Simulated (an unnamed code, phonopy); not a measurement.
## LiH: free energy at 0 K against volume, fitted and tested on a withheld row

The database entry behind the starting cell differs from later determinations by our own check (the deuteride, about 0.2 % short), so it need not match the best structure at ambient conditions.

System: LiH, 1 Li and 1 H in the cell, space group Fm-3m. From the study “How LiH (Fm-3m) expands on warming”.

Method: DFT LDA, scalar-relativistic, plane waves, PAW (unnamed code).

Computed values, one withheld:

```tsv
volume (Å³/atom)	free energy at 0 K (meV/atom)
7.464	?
7.5766	5.26
7.6674	4.36
7.8764	3.31
8.0911	3.57
8.3116	5.07
8.5381	7.77
```

Q: What free energy at 0 K should the row at volume = 7.464 Å³/atom hold? Fit a suitable law to the other rows.

**Law.** Energy against volume follows the Birch–Murnaghan form, which is a polynomial in the Eulerian strain: third order, a cubic in t = (V/7.8764)^(−2/3) − 1. In symbols, E = c0 + c1 t + c2 t² + c3 t³, with free energy at 0 K in meV/atom.

**Fit.** Least squares on 6 rows gives c0 = 3.3108, c1 = 21.5904, c2 = 2021.44 and c3 = -330.892.

```tsv
volume (Å³/atom)	t	computed	fit	computed − fit
7.5766	0.026208	5.26	5.259	0.001
7.6674	0.018091	4.36	4.361	-0.001
7.8764	0	3.31	3.311	-0.001
8.0911	-0.017769	3.57	3.567	0.003
8.3116	-0.035219	5.07	5.072	-0.002
8.5381	-0.052358	7.77	7.769	0.001
```

The slope vanishes at t = -0.005333, so the minimum lies at V = 7.8764 × (1 + t)^(−3/2) = 7.94 Å³/atom. There B = V d²E/dV² = (4/9)(1 + t)² (d²E/dt²) / V = 36 GPa.

**Prediction.** At volume = 7.464 Å³/atom, t = 0.036503, so the law predicts 6.776 meV/atom. The computed value is 6.77 meV/atom, within one unit of its last digit of the prediction. The row lies beyond the fitted rows, so this is an extrapolation. The miss is of the size of the rounding of the printed values.

Wall times in the study that this comes from, which may hold more runs than are used here (unnamed code, LiH, 2 atoms), all on 4 threads of Intel Xeon 6975P-C (Granite Rapids), shared host:

| run | level | k-mesh | cutoff | q-mesh | runs | wall time |
| --- | --- | --- | --- | --- | --- | --- |
| SCF | LDA | 8×8×8 | 420 eV | – | 1 | 1 s |
| cell relaxation | LDA | 10×10×10 | 420 eV | – | 2 | 0.26 to 1.5 s each |
| cell relaxation | LDA | 12×12×12 | 420 eV | – | 1 | 0.49 s |
| DFPT phonons and thermal expansion | LDA | 12×12×12 | 487.2 eV | 2×2×2 | 1 | 24 s |
| DFPT phonons and thermal expansion | LDA | 12×12×12 | 487.2 eV | 4×4×4 | 1 | 1.8 min |
| cell relaxation | PBE | 12×12×12 | 420 eV | – | 1 | 1.8 s |
| DFPT phonons and thermal expansion | PBE | 12×12×12 | 487.2 eV | 4×4×4 | 1 | 2.3 min |

[Logs are printed without paths, hosts, clocks, repeated set-up lines and the standing remarks that a program may print on its own settings, such as how far it seeks lower states.]

[Hosts, paths, dates, database ids (printed as entryN), source tags and the programs' standing remarks are cut or masked in the printed files.]

[A step with changed settings may run another functional than the one named; its input shows which.]
